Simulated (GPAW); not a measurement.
Consider LiAg (Pm-3m).

```xyz
2
Lattice="3.1680 0.0000 0.0000 0.0000 3.1680 0.0000 0.0000 0.0000 3.1680" Properties=species:S:1:pos:R:3 pbc="T T T"
Ag    1.5840    1.5840    1.5840
Li    0.0000    0.0000    0.0000
```

Absorber: atom 2, with 8 Ag at 2.74 Å and 6 Li at 3.17 Å (cube and octahedron, as in bcc, site symmetry m-3m). Method: GPAW, LDA, excited-electron core hole (neutral cell), 18-atom cell with 7.1 Å between holes, 5×5×5 k points, dipole transitions, Gaussian full width 0.9 eV up to 4 eV, rising linearly to 3.5 eV at 25 eV.

Q: Where do the maxima of the Li K edge fall?

Main maxima up to 24 eV above the zero (height): 0.7 eV (0.81), 6.0 eV (2.35), 10.1 eV (1.54) and 13.5 eV (0.87). A K edge sees empty p states on the absorber. The total-energy difference is 56.48 eV. One term is added: -3.34 eV, since the hole is spin-paired here and a spin-polarised one costs that much less in the free atom (computed apart). The photon energy is then 53.14 eV. The tabulated edge of the element is 54.7 eV. The functional leaves an error in such absolute values: in the free atom LDA prices this hole 1.0 eV below PBE (computed apart), and PBE is itself good to a few eV.

The Li K spectrum (energy from the lowest empty level; intensity scaled to a mean of 1 over the first 20 eV):

| E (eV) | intensity |
| --- | --- |
| -2.0 | 0.00 |
| -1.4 | 0.00 |
| -0.8 | 0.02 |
| -0.2 | 0.28 |
| 0.4 | 0.75 |
| 1.0 | 0.77 |
| 1.6 | 0.70 |
| 2.2 | 0.68 |
| 2.8 | 0.60 |
| 3.4 | 0.54 |
| 4.0 | 0.73 |
| 4.6 | 1.14 |
| 5.2 | 1.61 |
| 5.8 | 2.27 |
| 6.4 | 2.23 |
| 7.0 | 1.80 |
| 7.6 | 1.49 |
| 8.2 | 1.33 |
| 8.8 | 1.31 |
| 9.4 | 1.42 |
| 10.0 | 1.54 |
| 10.6 | 1.40 |
| 11.2 | 1.04 |
| 11.8 | 0.80 |
| 12.4 | 0.78 |
| 13.0 | 0.84 |
| 13.6 | 0.87 |
| 14.2 | 0.83 |
| 14.8 | 0.77 |
| 15.4 | 0.72 |
| 16.0 | 0.67 |
| 16.6 | 0.62 |
| 17.2 | 0.58 |
| 17.8 | 0.57 |
| 18.4 | 0.56 |
| 19.0 | 0.56 |
| 19.6 | 0.56 |
| 20.2 | 0.57 |
| 20.8 | 0.60 |
| 21.4 | 0.63 |
| 22.0 | 0.66 |
| 22.6 | 0.70 |
| 23.2 | 0.73 |
| 23.8 | 0.75 |
| 24.4 | 0.77 |
| 25.0 | 0.77 |
| 25.6 | 0.76 |
| 26.2 | 0.73 |
| 26.8 | 0.68 |
| 27.4 | 0.63 |
| 28.0 | 0.58 |
| 28.6 | 0.53 |
| 29.2 | 0.50 |
| 29.8 | 0.46 |
| 30.4 | 0.43 |
| 31.0 | 0.40 |
| 31.6 | 0.38 |

Lifetime broadening is put in by hand, and intensities beyond about 20 eV depend on it and on the partial waves; weight that the partial waves miss at high energy is lost. The structure is a published determination, not relaxed.

Measured cost of the runs behind these results (GPAW, LDA, LiAg, cutoff 500 eV), all on 4 MPI ranks of Arm Neoverse V2, shared host:

| run | atoms | k-mesh | spectrum's k-mesh | empty bands | core hole | wall time |
| --- | --- | --- | --- | --- | --- | --- |
| SCF | 2 | 8×8×8 | – | – | – | 3.8 s |
| core-level spectrum | 18 | 4×4×4 | 5×5×5 | 173 | XCH | 7.1 min |

[Banner, clock and machine lines of the logs are left out without a mark of their own.]

[Logs are printed without paths, hosts, clocks, repeated set-up lines and the standing remarks that a program may print on its own settings, such as how far it seeks lower states.]

[Hosts, paths, dates, database ids (printed as entryN), source tags and the programs' standing remarks are cut or masked in the printed files.]

[Lists of maxima count a maximum above −3 eV only where it reaches 4 % of the highest in the window and stands out from its surroundings by 2 % of it (1.5 % where it reaches 55 %); shoulders and weaker maxima are passed over, and of the rest the first, up to two pre-edge ones and the few strongest are named.]
